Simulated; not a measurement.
# Y (P6_3/mmc, 2 atoms in the cell): pressure against volume, fitted and tested on a withheld row

System: Y (P6_3/mmc, 2 atoms in the cell), 2 Y in the cell. From the study “Phonons of Y (P6_3/mmc, 2 atoms in the cell) against volume”.

Method: DFT LDA, scalar-relativistic, plane waves, PAW; PAW set soft_1. Settings shared by all rows: cutoff 420 eV, 15×15×8 k-mesh. The PAW files were made for PBE; the program adapts parts of them to the functional of the run, but their partial waves stay those of PBE, an approximation that was not tested in this session. Only the zone centre was solved, so an instability at another wavevector cannot show here.

Each row is one cell with its response, relaxed at fixed volume as far as symmetry leaves anything free; energies are extrapolated to zero smearing, and E0 is that at rest; shape and atoms are relaxed in each cell where symmetry leaves them free; all runs use 15×15×8 k points and Methfessel-Paxton smearing of 0.2 eV.

Results; the value marked ? is withheld:

| volume (Å³/atom) | pressure (GPa) |
| --- | --- |
| 26.923 | 5.462 |
| 27.521 | 4.185 |
| 28.12 | ? |
| 28.718 | 1.927 |
| 29.316 | 0.927 |
| 29.615 | 0.456 |
| 29.915 | 0.002 |
| 30.513 | -0.857 |
| 31.111 | -1.655 |
| 31.71 | -2.396 |

Fit the rows given and predict the pressure at volume = 28.12 Å³/atom.

**Law.** The bulk modulus is B = −dP/d ln V, and it changes with volume, so the pressure is fitted as a parabola in u = ln(V/29.615). In symbols, P = c0 + c1 u + c2 u², with pressure in GPa.

**Fit.** Least squares on 9 rows gives c0 = 0.45399, c1 = -46.1255 and c2 = 66.4638.

| volume (Å³/atom) | u | computed | fit | computed − fit |
| --- | --- | --- | --- | --- |
| 26.923 | -0.0953 | 5.462 | 5.4534 | 0.0086 |
| 27.521 | -0.073332 | 4.185 | 4.1939 | -0.0089 |
| 28.718 | -0.030757 | 1.927 | 1.9355 | -0.0085 |
| 29.316 | -0.010148 | 0.927 | 0.9289 | -0.0019 |
| 29.615 | 0 | 0.456 | 0.4540 | 0.0020 |
| 29.915 | 0.010079 | 0.002 | -0.0042 | 0.0062 |
| 30.513 | 0.029872 | -0.857 | -0.8646 | 0.0076 |
| 31.111 | 0.04928 | -1.655 | -1.6577 | 0.0027 |
| 31.71 | 0.068351 | -2.396 | -2.3882 | -0.0078 |

At V = 29.615, where u = 0, the slope gives B = −dP/d ln V = 46.1 GPa. The fit crosses zero pressure at u = 0.00999, V = 29.91 Å³/atom.

**Prediction.** At volume = 28.12 Å³/atom, u = -0.0518, so the law predicts 3.0216 GPa. The computed value is 3.010 GPa, 0.0116 below the prediction (0.4 % of it). The row lies between fitted rows, so this is an interpolation. The miss is 1.8 times the rms residual of the fit, 0.0066.

Wall times in the study that this comes from, which may hold more runs than are used here (LDA, Y, 2 atoms, k-mesh 15×15×8, cutoff 420 eV), all on 4 threads of Intel Xeon at 2.80GHz (Skylake/Cascade Lake), shared host:

| run | runs | wall time |
| --- | --- | --- |
| cell relaxation | 12 | 2.8 to 5.5 s each |
| DFPT phonons | 10 | 12 to 16 s each |

[Hosts, paths, dates, database ids (printed as entryN), source tags and the programs' standing remarks are cut or masked in the printed files.]
